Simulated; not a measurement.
**GaN (P6_3mc): F_i (void), q = 0**

How does the lattice of GaN (P6_3mc) respond to F_i (void) at charge 0, and which states lie at the filling edge? The model is a cell of 72 host atoms with 1 F put in.

Method: plane-wave PAW DFT, r2SCAN; relaxation and single points of a defect supercell.

## Step 1: Starting point

The cell holds 73 atoms: 36 Ga, 36 N and 1 F. Its edges and angles: a = 9.550 Å, b = 9.550 Å, c = 10.368 Å, α = 90.0°, β = 90.0°, γ = 120.0°. It derives from GaN (space group P6_3mc). Nearest the centre at fractional (0.667, 0.667, 0.094): F73 at 0.00 Å, N68 at 2.08 Å, Ga70 at 2.08 Å, N60 at 2.08 Å, Ga62 at 2.08 Å, N36 at 2.08 Å, Ga38 at 2.08 Å, N71 at 2.45 Å.

Structure file:

```xyz
73
Lattice="9.5498 0.0000 0.0000 -4.7749 8.2704 0.0000 0.0000 0.0000 10.3677" Properties=species:S:1:pos:R:3 pbc="T T T"
Ga    1.5916    0.9189    2.5873
Ga    0.0000    1.8379    5.1792
N     1.5916    0.9189    4.5405
N     0.0000    1.8379    1.9486
Ga    1.5916    0.9189    7.7711
Ga    0.0000    1.8379   10.3630
N     1.5916    0.9189    9.7243
N     0.0000    1.8379    7.1324
Ga    0.0000    3.6757    2.5873
Ga   -1.5916    4.5947    5.1792
N     0.0000    3.6757    4.5405
N    -1.5916    4.5947    1.9486
Ga    0.0000    3.6757    7.7711
Ga   -1.5916    4.5947   10.3630
N     0.0000    3.6757    9.7243
N    -1.5916    4.5947    7.1324
Ga   -1.5916    6.4325    2.5873
Ga   -3.1833    7.3515    5.1792
N    -1.5916    6.4325    4.5405
N    -3.1833    7.3515    1.9486
Ga   -1.5916    6.4325    7.7711
Ga   -3.1833    7.3515   10.3630
N    -1.5916    6.4325    9.7243
N    -3.1833    7.3515    7.1324
Ga    4.7749    0.9189    2.5873
Ga    3.1833    1.8379    5.1792
N     4.7749    0.9189    4.5405
N     3.1833    1.8379    1.9486
Ga    4.7749    0.9189    7.7711
Ga    3.1833    1.8379   10.3630
N     4.7749    0.9189    9.7243
N     3.1833    1.8379    7.1324
Ga    3.1833    3.6757    2.5873
Ga    1.5916    4.5947    5.1792
N     3.1833    3.6757    4.5405
N     1.5916    4.5947    1.9486
Ga    3.1833    3.6757    7.7711
Ga    1.5916    4.5947   10.3630
N     3.1833    3.6757    9.7243
N     1.5916    4.5947    7.1324
Ga    1.5916    6.4325    2.5873
Ga    0.0000    7.3515    5.1792
N     1.5916    6.4325    4.5405
N     0.0000    7.3515    1.9486
Ga    1.5916    6.4325    7.7711
Ga    0.0000    7.3515   10.3630
N     1.5916    6.4325    9.7243
N     0.0000    7.3515    7.1324
Ga    7.9582    0.9189    2.5873
Ga    6.3665    1.8379    5.1792
N     7.9582    0.9189    4.5405
N     6.3665    1.8379    1.9486
Ga    7.9582    0.9189    7.7711
Ga    6.3665    1.8379   10.3630
N     7.9582    0.9189    9.7243
N     6.3665    1.8379    7.1324
Ga    6.3665    3.6757    2.5873
Ga    4.7749    4.5947    5.1792
N     6.3665    3.6757    4.5405
N     4.7749    4.5947    1.9486
Ga    6.3665    3.6757    7.7711
Ga    4.7749    4.5947   10.3630
N     6.3665    3.6757    9.7243
N     4.7749    4.5947    7.1324
Ga    4.7749    6.4325    2.5873
Ga    3.1833    7.3515    5.1792
N     4.7749    6.4325    4.5405
N     3.1833    7.3515    1.9486
Ga    4.7749    6.4325    7.7711
Ga    3.1833    7.3515   10.3630
N     4.7749    6.4325    9.7243
N     3.1833    7.3515    7.1324
F     3.1833    5.5136    0.9720
```

Known beforehand: the electronic dielectric constant, (5.83, 5.83, 6.02), and the static one, (10.10, 10.10, 11.19), computed on the host (DFPT, PBEsol, on the r2SCAN cell), and a cell off the functional's own equilibrium shifts the ionic part.

The cell's shortest repeat is 9.5 Å.

The total moment is held at 1 μB.

## Step 2: Relaxation, r2SCAN

Random displacements of about 0.05 Å break the site symmetry at the start, so that the relaxation can reach a distorted minimum if there is one. Forces are taken at one point at (¼, ¼, ¼). The electron count is odd, so at least one spin is unpaired; this run locks the moment at 1 μB.

File q0_M1.relax/input.yaml:

```yaml
crystal:
  lattice:
    - [3.18327254, 0.0, 0.0]
    - [-1.59163627, 2.75679489, 0.0]
    - [0.0, 0.0, 5.18383161]
  atoms:
    - { symbol: Ga, position: [0.66666667, 0.33333333, 0.49910624] }
    - { symbol: Ga, position: [0.33333333, 0.66666667, 0.99910624] }
    - { symbol: "N", position: [0.66666667, 0.33333333, 0.87589376] }
    - { symbol: "N", position: [0.33333333, 0.66666667, 0.37589376] }
  supercell: [3, 3, 2]
  defects:
    - { interstitial: { symbol: F, position: [0.666667, 0.666667, 0.09375] } }
basis:
  ecutwfc: 500
  xc_grid: 2
hamiltonian:
  xc: r2scan
  pseudopotentials: { kind: paw, paw: { folder: soft_1 } }
kpoints:
  mp_grid: { grid: [1, 1, 1], shift: [0.25, 0.25, 0.25] }
magnetization:
  spin_polarized: true
  initial_magnetization: 1
  spin_locking: { lock_magnetization: hard }
scf:
  occupations: { method: fixed }
  max_iter: 100
output:
  forces: true
  charged_corrections: { epsilon: [5.83, 5.83, 6.02], static_epsilon: [10.1, 10.1, 11.19] }
relax:
  f_tol: 0.02
  max_steps: 80
  random_displacement: { amplitude: 0.05, seed: 963 }
checkpoint:
  write: "../q0_M1.relax.run"
  compress: false
  write_wavefunctions: true
  write_every: 100000
```

Started as:

```console
$ dft run input.yaml --threads 4 --pin off --max-ram 15073MiB --backend cpu --events-out ev --progress --plain --runs-dir out
```

Numbers of over 12 decimals in the logs are rounded to 6 here.

Output:

```text
[... repeated set-up lines and file paths are left out, and long positions are rounded to six places ...]
Warning: This run holds its total moment fixed (magnetization.spin_locking.lock_magnetization: hard) and mixes its density by anderson or broyden (scf.mixing.algorithm, typed or taken by auto). [...]
Engine: dft, x86_64-unknown-linux-gnu
Pseudopotentials: kind: paw
Pseudopotential: Ga, paw, valence charge 13, recommended cutoff 500 eV (meta_gga), soft_1/Ga.paw
Pseudopotential: N, paw, valence charge 5, recommended cutoff 500 eV (meta_gga), soft_1/N.paw
Pseudopotential: F, paw, valence charge 7, recommended cutoff 500 eV (meta_gga), soft_1/F.paw
Functional definition: r2SCAN
  parameter k0 = 0.174
  parameter k1 = 0.065
  parameter a1 = 4.9479
  exchange = r2scan_x(k0 = k0, k1 = k1, a1 = a1)
  correlation = r2scan_c
Crystal: 73 atoms, lattice volume = 818.845 Å³
Basis set: ecut = 500 eV, 20899 PW (Γ), exchange–correlation on 144×144×160 points (8 copies of the dense FFT grid, shifted against one another)
Bands: 401, of which v1, the nominal top of the filled ones, is band 328 counted from 1 (327 counted from 0)
Symmetry: 1 space group operations
k-points: 1
Non-local potential: Ga, projectors of the file, l = 0: 2, l = 1: 2, l = 2: 3, l = 3: 1
Non-local potential: N, projectors of the file, l = 0: 2, l = 1: 2, l = 2: 1
Non-local potential: F, projectors of the file, l = 0: 2, l = 1: 2, l = 2: 1
PAW form: soft (Blöchl's): semilocal exchange-correlation on the pseudo side does not see the compensation charge
PAW frozen core: Ga, regenerated for the run's functional (the file was generated under x = pbe(κ = 0.804, μ = 0.219515), c = pbe(β = 0.066725))
PAW frozen core: N, regenerated for the run's functional (the file was generated under x = pbe(κ = 0.804, μ = 0.219515), c = pbe(β = 0.066725))
PAW frozen core: F, regenerated for the run's functional (the file was generated under x = pbe(κ = 0.804, μ = 0.219515), c = pbe(β = 0.066725))
PAW one-centre angular grid: Ga, 590 points (default); XC on 160 Gauss nodes
PAW one-centre angular grid: N, 302 points (default); XC on 160 Gauss nodes
PAW one-centre angular grid: F, 302 points (default); XC on 160 Gauss nodes
Initial density: superposition of atomic densities (chi_scale 0.1, normalization cell, long waves kept (reshape's long-wave potential 0.81 eV rms))
Starting moments: Σ|m| = 1 μB on 73 of 73 sites
Initial wavefunctions: pseudopotential atomic-orbital guess
Functional: x = r2scan, c = r2scan; τ floored in thin density (d = 2e-4 eV/Å³)
SCF iter   1: F=—  HF=-151200.036825 eV  |F-HF|=—  |Δ(HF+E_count)|=         —  Δρ=9.73e-2 (↑9.65e-2 ↓9.73e-2)  dr2=4.67e2  dr2_τ=4.50e0  dr2_m=2.69e-2  M=1.000 μB ∫|m|=1.041 μB  β_m=1.20  ethr=3.10e-3  ⟨swp⟩=4.0  Hψ=2138  notcnv=0  defer=142
preconditioner: auto → Resta (q_TF=auto, 2.629 Å⁻¹)  ε∞=4.4  [insulator: Δε(μ)=0.237 eV  Ē_g=17.938 eV  n_scr=236 (ndim 8)  ℏωp=33.2 eV  f_vac=0.000  ε∞_Penn≈4.4]
spin=Collinear: Resta preconditioning applied to the charge; magnetization (m = ρ↑ − ρ↓) channel mixes plain (no charge-response kernel on spin).
SCF iter   2: F=—  HF=-151160.313518 eV  |F-HF|=—  |Δ(HF+E_count)|=    3.97e1  Δρ=4.72e-2 (↑4.72e-2 ↓4.57e-2)  dr2=4.38e1  dr2_τ=1.50e0  dr2_m=4.29e-2  M=1.000 μB ∫|m|=1.083 μB  β_m=1.20  ethr=3.10e-3  ⟨swp⟩=3.0  Hψ=1776  notcnv=0  defer=141  κ⁻¹=1.0e0(r=1)
SCF iter   3: F=—  HF=-151155.819642 eV  |F-HF|=—  |Δ(HF+E_count)|=    4.49e0  Δρ=3.09e-2 (↑3.09e-2 ↓3.03e-2)  dr2=1.89e1  dr2_τ=1.09e-1  dr2_m=2.89e-2  M=1.000 μB ∫|m|=1.222 μB  β_m=1.20  ethr=3.10e-3  ⟨swp⟩=2.0  Hψ=1536  notcnv=0  defer=142  κ⁻¹=1.2e-2(r=2)
SCF iter   4: F=—  HF=-151154.609669 eV  |F-HF|=—  |Δ(HF+E_count)|=    1.21e0  Δρ=1.58e-2 (↑1.28e-2 ↓1.58e-2)  dr2=4.14e0  dr2_τ=4.66e-2  dr2_m=1.15e-1  M=1.000 μB ∫|m|=1.306 μB  β_m=1.20  ethr=2.89e-3  ⟨swp⟩=3.5  Hψ=1542  notcnv=0  defer=139  κ⁻¹=2.3e-3(r=3)
SCF iter   5: F=—  HF=-151154.355896 eV  |F-HF|=—  |Δ(HF+E_count)|=   2.54e-1  Δρ=9.15e-3 (↑9.15e-3 ↓8.33e-3)  dr2=1.69e0  dr2_τ=2.15e-2  dr2_m=1.09e-2  M=1.000 μB ∫|m|=1.209 μB  β_m=1.20  ethr=6.32e-4  ⟨swp⟩=2.0  Hψ=1535  notcnv=0  defer=143  κ⁻¹=9.2e-4(r=4)
SCF iter   6: F=—  HF=-151154.321708 eV  |F-HF|=—  |Δ(HF+E_count)|=   3.42e-2  Δρ=4.91e-3 (↑3.27e-3 ↓4.91e-3)  dr2=3.29e-1  dr2_τ=6.94e-3  dr2_m=3.42e-2  M=1.000 μB ∫|m|=1.166 μB  β_m=1.20  ethr=2.57e-4  ⟨swp⟩=2.5  Hψ=1328  notcnv=0  defer=143  κ⁻¹=3.0e-4(r=5)
SCF iter   7: F=—  HF=-151154.358111 eV  |F-HF|=—  |Δ(HF+E_count)|=   3.64e-2  Δρ=3.77e-3 (↑2.07e-3 ↓3.77e-3)  dr2=2.35e-1  dr2_τ=2.17e-3  dr2_m=1.25e-2  M=1.000 μB ∫|m|=1.179 μB  β_m=1.20  ethr=5.03e-5  ⟨swp⟩=2.5  Hψ=1536  notcnv=0  defer=143  κ⁻¹=5.2e-5(r=6)
SCF iter   8: F=—  HF=-151154.358777 eV  |F-HF|=—  |Δ(HF+E_count)|=   6.66e-4  Δρ=1.58e-3 (↑1.58e-3 ↓1.56e-3)  dr2=5.16e-2  dr2_τ=8.59e-4  dr2_m=1.28e-3  M=1.000 μB ∫|m|=1.181 μB  β_m=1.20  ethr=3.58e-5  ⟨swp⟩=2.5  Hψ=1329  notcnv=0  defer=143  κ⁻¹=4.6e-5(r=7)
SCF iter   9: F=—  HF=-151154.377155 eV  |F-HF|=—  |Δ(HF+E_count)|=   1.84e-2  Δρ=1.61e-3 (↑1.07e-3 ↓1.61e-3)  dr2=3.51e-2  dr2_τ=5.82e-4  dr2_m=4.21e-3  M=1.000 μB ∫|m|=1.188 μB  β_m=1.20  ethr=7.88e-6  ⟨swp⟩=2.0  Hψ=1327  notcnv=0  defer=143  κ⁻¹=1.2e-5(r=8)
SCF iter  10: F=—  HF=-151154.380583 eV  |F-HF|=—  |Δ(HF+E_count)|=   3.43e-3  Δρ=8.53e-4 (↑8.53e-4 ↓8.18e-4)  dr2=1.12e-2  dr2_τ=8.89e-5  dr2_m=3.00e-4  M=1.000 μB ∫|m|=1.186 μB  β_m=1.20  ethr=5.35e-6  ⟨swp⟩=2.5  Hψ=1328  notcnv=0  defer=143  κ⁻¹=1.4e-4(r=8)
SCF iter  11: F=—  HF=-151154.384563 eV  |F-HF|=—  |Δ(HF+E_count)|=   3.98e-3  Δρ=4.64e-4 (↑4.22e-4 ↓4.64e-4)  dr2=2.99e-3  dr2_τ=2.66e-5  dr2_m=8.98e-5  M=1.000 μB ∫|m|=1.186 μB  β_m=1.20  ethr=1.71e-6  ⟨swp⟩=2.0  Hψ=1327  notcnv=0  defer=143  κ⁻¹=4.1e-5(r=8)
SCF iter  12: F=—  HF=-151154.385608 eV  |F-HF|=—  |Δ(HF+E_count)|=   1.05e-3  Δρ=1.68e-4 (↑1.22e-4 ↓1.68e-4)  dr2=4.05e-4  dr2_τ=8.44e-6  dr2_m=4.20e-5  M=1.000 μB ∫|m|=1.184 μB  β_m=1.20  ethr=4.56e-7  ⟨swp⟩=2.0  Hψ=1458  notcnv=0  defer=139  κ⁻¹=1.4e-4(r=8)
SCF iter  13: F=—  HF=-151154.385628 eV  |F-HF|=—  |Δ(HF+E_count)|=   1.98e-5  Δρ=5.92e-5 (↑5.73e-5 ↓5.92e-5)  dr2=4.63e-5  dr2_τ=7.79e-7  dr2_m=1.12e-6  M=1.000 μB ∫|m|=1.185 μB  β_m=1.20  ethr=6.19e-8  ⟨swp⟩=2.0  Hψ=1323  notcnv=0  defer=143  κ⁻¹=2.0e-5(r=8)
SCF iter  14: F=—  HF=-151154.385697 eV  |F-HF|=—  |Δ(HF+E_count)|=   6.96e-5  Δρ=3.98e-5 (↑3.79e-5 ↓3.98e-5)  dr2=1.78e-5  dr2_τ=2.71e-7  dr2_m=2.74e-7  M=1.000 μB ∫|m|=1.185 μB  β_m=1.20  ethr=7.07e-9  ⟨swp⟩=2.0  Hψ=1323  notcnv=0  defer=143  κ⁻¹=4.1e-5(r=8)
[...]
SCF iter   2: F=—  HF=-151157.099097 eV  |F-HF|=—  |Δ(HF+E_count)|=   5.55e-3  Δρ=5.48e-4 (↑5.47e-4 ↓5.48e-4)  dr2=3.14e-3  dr2_τ=7.58e-6  dr2_m=4.72e-6  M=1.000 μB ∫|m|=1.243 μB  β_m=1.20  ethr=1.01e-6  ⟨swp⟩=2.0  Hψ=1535  notcnv=0  defer=143  κ⁻¹=1.0e0(r=1)
SCF iter   3: F=—  HF=-151157.098865 eV  |F-HF|=—  |Δ(HF+E_count)|=   2.32e-4  Δρ=2.84e-4 (↑2.80e-4 ↓2.84e-4)  dr2=8.45e-4  dr2_τ=4.71e-6  dr2_m=2.69e-6  M=1.000 μB ∫|m|=1.243 μB  β_m=1.20  ethr=4.79e-7  ⟨swp⟩=3.0  Hψ=1294  notcnv=0  defer=134  κ⁻¹=1.6e-1(r=2)
SCF iter   4: F=—  HF=-151157.098966 eV  |F-HF|=—  |Δ(HF+E_count)|=   1.01e-4  Δρ=7.40e-5 (↑7.40e-5 ↓7.37e-5)  dr2=1.15e-4  dr2_τ=9.49e-7  dr2_m=7.37e-7  M=1.000 μB ∫|m|=1.243 μB  β_m=1.20  ethr=1.29e-7  ⟨swp⟩=2.0  Hψ=1258  notcnv=0  defer=134  κ⁻¹=1.1e-2(r=3)
SCF iter   5: F=—  HF=-151157.099030 eV  |F-HF|=—  |Δ(HF+E_count)|=   6.41e-5  Δρ=3.64e-5 (↑3.36e-5 ↓3.64e-5)  dr2=3.33e-5  dr2_τ=2.44e-7  dr2_m=7.31e-7  M=1.000 μB ∫|m|=1.243 μB  β_m=1.20  ethr=1.76e-8  ⟨swp⟩=2.0  Hψ=1323  notcnv=0  defer=134  κ⁻¹=1.6e-3(r=4)
SCF iter   6: F=—  HF=-151157.099566 eV  |F-HF|=—  |Δ(HF+E_count)|=   5.36e-4  Δρ=2.48e-5 (↑2.37e-5 ↓2.48e-5)  dr2=1.65e-5  dr2_τ=7.05e-8  dr2_m=4.87e-8  M=1.000 μB ∫|m|=1.243 μB  β_m=1.20  ethr=5.08e-9  ⟨swp⟩=2.0  Hψ=999  notcnv=0  defer=134  κ⁻¹=6.4e-4(r=5)
SCF iter   7: F=—  HF=-151157.099570 eV  |F-HF|=—  |Δ(HF+E_count)|=   3.45e-6  Δρ=8.78e-6 (↑7.21e-6 ↓8.78e-6)  dr2=1.52e-6  dr2_τ=2.64e-8  dr2_m=1.41e-7  M=1.000 μB ∫|m|=1.243 μB  β_m=1.20  ethr=2.52e-9  ⟨swp⟩=2.0  Hψ=1323  notcnv=0  defer=134  κ⁻¹=1.7e-4(r=6)
SCF iter   8: F=—  HF=-151157.099570 eV  |F-HF|=—  |Δ(HF+E_count)|=   1.37e-7  Δρ=3.25e-6 (↑3.25e-6 ↓2.96e-6)  dr2=1.55e-7  dr2_τ=2.46e-9  dr2_m=3.83e-9  M=1.000 μB ∫|m|=1.243 μB  β_m=1.20  ethr=2.32e-10  ⟨swp⟩=2.0  Hψ=1323  notcnv=0  defer=134  κ⁻¹=5.3e-5(r=7)
SCF iter   9: F=—  HF=-151157.099570 eV  |F-HF|=—  |Δ(HF+E_count)|=   4.62e-7  Δρ=2.07e-6 (↑1.92e-6 ↓2.07e-6)  dr2=5.02e-8  dr2_τ=6.28e-10  dr2_m=7.28e-10  M=1.000 μB ∫|m|=1.243 μB  β_m=1.20  ethr=1.53e-11  ⟨swp⟩=3.0  Hψ=2120  notcnv=0  κ⁻¹=4.7e-6(r=8)
SCF iter  10: F=-151157.099571 eV  HF=-151157.099570 eV  |F-HF|=1.26e-7  |Δ(HF+E_count)|=   2.26e-7  Δρ=1.33e-6 (↑1.33e-6 ↓1.30e-6)  dr2=2.39e-8  dr2_τ=2.59e-10  dr2_m=7.78e-11  M=1.000 μB ∫|m|=1.243 μB  ethr=7.66e-12  ⟨swp⟩=3.0  Hψ=2058  notcnv=0
SCF 6 converged in 10 iterations: F = -151157.099571 eV  dr2 = 2.39e-8
relax step   6: F+E_penalty+E_count = -151157.09957051 eV  Δ(F+E_penalty+E_count) = -2.786e-3 eV  max|allowed force component| = 1.298e-2 eV/Å  Δτ_max = 0.0092 Å  (10 SCF iters, accepted)
NSCF: frozen V_eff on 1 k-points
the band table was solved once a step of the walk had ended and its energy, with any forces and stress, was formed, with the checks that follow a solve (3007 applications of the Hamiltonian). They found nothing against the state; [...]
iter 1 solved again at ethr=3.64e-12 eV; its pass at ethr=3.10e-3 eV (dr2=2.39e-8 eV) is discarded
SCF iter   1: F=—  HF=-151157.099570 eV  |F-HF|=—  |Δ(HF+E_count)|=         —  Δρ=1.33e-6 (↑1.33e-6 ↓1.30e-6)  dr2=2.39e-8  dr2_τ=2.59e-10  dr2_m=7.77e-11  M=1.000 μB ∫|m|=1.243 μB  β_m=1.20  ethr=3.64e-12  ⟨swp⟩=2.5  Hψ=2791  notcnv=0
SCF iter   2: F=-151157.099571 eV  HF=-151157.099570 eV  |F-HF|=6.85e-8  |Δ(HF+E_count)|=   6.52e-8  Δρ=1.07e-6 (↑1.05e-6 ↓1.07e-6)  dr2=1.59e-8  dr2_τ=1.45e-10  dr2_m=6.18e-12  M=1.000 μB ∫|m|=1.243 μB  ethr=3.64e-12  ⟨swp⟩=2.0  Hψ=1465  notcnv=0
SCF 7 converged in 2 iterations: F = -151157.099571 eV  dr2 = 1.59e-8
NSCF: frozen V_eff on 1 k-points
the band table was solved once a step of the walk had ended and its energy, with any forces and stress, was formed, with the checks that follow a solve (2242 applications of the Hamiltonian). They found nothing against the state; [...]
SCF converged after 2 iterations
Stability not checked: this state was not tested for a lower state beside it, because the mixer in use, unlike msr1, does not test its closes by its own steps (another_mixer; see scf.mixing.algorithm and scf.lower_state_search)
Magnetization: 1.0000 μB (328.0000 up, 327.0000 down)
Absolute magnetization: 1.2439 μB (∫|ρ↑−ρ↓|, with the PAW one-centre terms)
Spin contamination: 0.0014 ħ² per cell (⟨S²⟩ above its minimum at these occupations)
Per-site moments (μB) at R_I (Å): [(0.000724174, 0.802292), (0.000406435, 0.798243), (0.00957203, 0.801559), [... 70 left out ...]
Free energy (F): -151157.099571 eV
Harris-Foulkes:  -151157.099570 eV  (|F-HF|=6.85e-8)
Internal energy: -151157.099571 eV  (E = F + TS)
E sigma→0 (E₀):  -151157.099571 eV
Fermi energy:    9.234829 (↑ 9.213081, ↓ 9.234829) eV
--- Per-component energies (eV) ---
  E_band       = -498.537850
  E_kinetic    = 8865.808887
  E_local      = -51403.145003  (includes V_loc(G=0)·N_el)
  E_nonlocal   = -1817.638862
  E_hartree    = 32544.508235
  E_xc         = -4250.017462
  E_vxc        = -5156.103167  (∫ρ·V_xc dr)
  E_paw        = -77302.561444  (= ΣΔE_a)
  E_vpaw       = -16358.887561  (= ΣTr[D̂ρ^β])
  E_aug_tail   = 0.001169  (compensation charges beyond the density's cutoff)
  E_vtau       = 282.410844  (kinetic-family band-sum trace: ∫τ·v_τ [+ j·A + Jᵃ·Aᵃ] dr)
  E_ewald      = -57769.449015
  E_core_change = -24.606077  (= ΣΔE_core)
  E_smearing   = -0.000000  (= −TS)
  E_closure    = -0.000000  (closes the sum)
  Σ components = -151157.099571   (vs F -151157.099571, Δ=0.00e0)
--- Forces (eV/Å), atoms counted from 1 ---
  atom   1  Ga     0.00305720    -0.00399122     0.00083695
  atom   2  Ga    -0.00028932    -0.00053818    -0.00382277
  [... 33 atoms left out ...]
  atom  36  N      0.00062594    -0.00268434     0.00785855
  [... 1 atom left out ...]
  atom  38  Ga     0.00940600    -0.00210920     0.00465170
  [... 2 atoms left out ...]
  atom  41  Ga     0.00182327     0.00078831    -0.00034524
  [... 18 atoms left out ...]
  atom  60  N     -0.01228765     0.00211844    -0.00213003
  [... 1 atom left out ...]
  atom  62  Ga     0.00107336     0.00323746     0.00711837
  [... 2 atoms left out ...]
  atom  65  Ga    -0.00084566     0.00036484     0.00157366
  [... 2 atoms left out ...]
  atom  68  N     -0.00028460     0.00653095     0.01301022
  [... 1 atom left out ...]
  atom  70  Ga     0.00676781    -0.00537958    -0.00160405
  atom  71  N     -0.00390349    -0.00090835     0.00182861
  [... 1 atom left out ...]
  atom  73  F      0.00196626    -0.00733403    -0.01201030
  max |Σ_I F_I| component: 2.17e-3 eV/Å
--- Band table (eV) ---
  k-point 0 ↑: bands = ["-15.6007", "-7.0738", "-6.8951", "-6.8281", [... 393 left out ...] "18.7604", "18.9257", "19.0716", "19.1827"]
  k-point 0 ↓: bands = ["-15.5588", "-7.0446", "-6.8613", "-6.8003", [... 393 left out ...] "18.7814", "18.9359", "19.0813", "19.2010"]
--- Relaxed structure (6 steps of the walk, 5 accepted, 0 SCFs on fresh bases) ---
  F+E_penalty+E_count = -151157.09957051 eV   max|allowed force component| = 1.298e-2 eV/Å
  atoms:
    - { symbol: Ga, position: [0.222680, 0.111826, 0.248520] }
    - { symbol: Ga, position: [0.111477, 0.222720, 0.501898] }
    [... 33 atoms left out ...]
    - { symbol: N, position: [0.432762, 0.549831, 0.194479] }
    [... 1 atom left out ...]
    - { symbol: Ga, position: [0.445824, 0.555767, 1.000541] }
    [... 2 atoms left out ...]
    - { symbol: Ga, position: [0.557413, 0.777102, 0.248968] }
    [... 18 atoms left out ...]
    - { symbol: N, position: [0.783369, 0.551048, 0.193183] }
    [... 1 atom left out ...]
    - { symbol: Ga, position: [0.776447, 0.557338, 0.998498] }
    [... 2 atoms left out ...]
    - { symbol: Ga, position: [0.888616, 0.777920, 0.248827] }
    [... 2 atoms left out ...]
    - { symbol: N, position: [0.784499, 0.901644, 0.194393] }
    [... 1 atom left out ...]
    - { symbol: Ga, position: [0.778083, 0.888202, 1.000373] }
    - { symbol: N, position: [0.898422, 0.782915, 0.930620] }
    [... 1 atom left out ...]
    - { symbol: F, position: [0.666453, 0.667677, 0.072420] }
```

Elapsed: 5.2 min, on 4 threads of Intel Xeon Platinum 8559C (Emerald Rapids), shared host; peak memory 5.1 GiB.

Step by step:

| step | energy less that of the first step (eV) | largest force component (eV/Å) |
| --- | --- | --- |
| 1 | 0.0000 | 2.8055 |
| 2 | -1.9404 | 1.2296 |
| 3 | -2.6498 | 0.4855 |
| 4 | -2.7110 | 0.0863 |
| 5 | -2.7099 | 0.0859 |
| 6 | -2.7138 | 0.0130 |

Relaxation step 5 was tried and not accepted.

The atoms that moved most (Å, from the sites as typed, ahead of the random displacement, the mean shift of all atoms taken out):

| atom | dx | dy | dz | length |
| --- | --- | --- | --- | --- |
| F73 | -0.009 | 0.005 | -0.216 | 0.217 |
| N68 | 0.001 | 0.102 | 0.072 | 0.124 |
| N36 | -0.087 | -0.051 | 0.072 | 0.124 |
| N39 | -0.001 | -0.078 | -0.070 | 0.105 |
| N71 | 0.064 | 0.039 | -0.071 | 0.103 |
| N60 | 0.072 | -0.041 | 0.059 | 0.102 |
| N47 | -0.063 | 0.037 | -0.063 | 0.096 |
| Ga49 | 0.003 | 0.039 | 0.045 | 0.059 |

The largest force component ends at 0.0130 eV/Å, within the tolerance of 0.02 eV/Å. The energy fell by 2.71 eV, counted from the randomly displaced start.

Neighbours of F73 at the end:

| atom | distance (Å) |
| --- | --- |
| Ga70 | 1.971 |
| Ga38 | 1.971 |
| Ga62 | 1.977 |
| N60 | 2.302 |
| N36 | 2.310 |
| N68 | 2.312 |
| N47 | 2.398 |
| N71 | 2.417 |
| N39 | 2.418 |

(Continued in part 2 of 2.)

[Logs are printed without paths, hosts, clocks, repeated set-up lines and the standing remarks that a program may print on its own settings, such as how far it seeks lower states.]

[Hosts, paths, dates, database ids (printed as entryN), source tags and the programs' standing remarks are cut or masked in the printed files.]

[A defect's name tells the site on which it was built; relaxed atoms can leave that site.]

[For some hosts the program warned that the k-mesh of the response run may be too coarse for force constants and the static dielectric constant; such warnings are not shown here.]
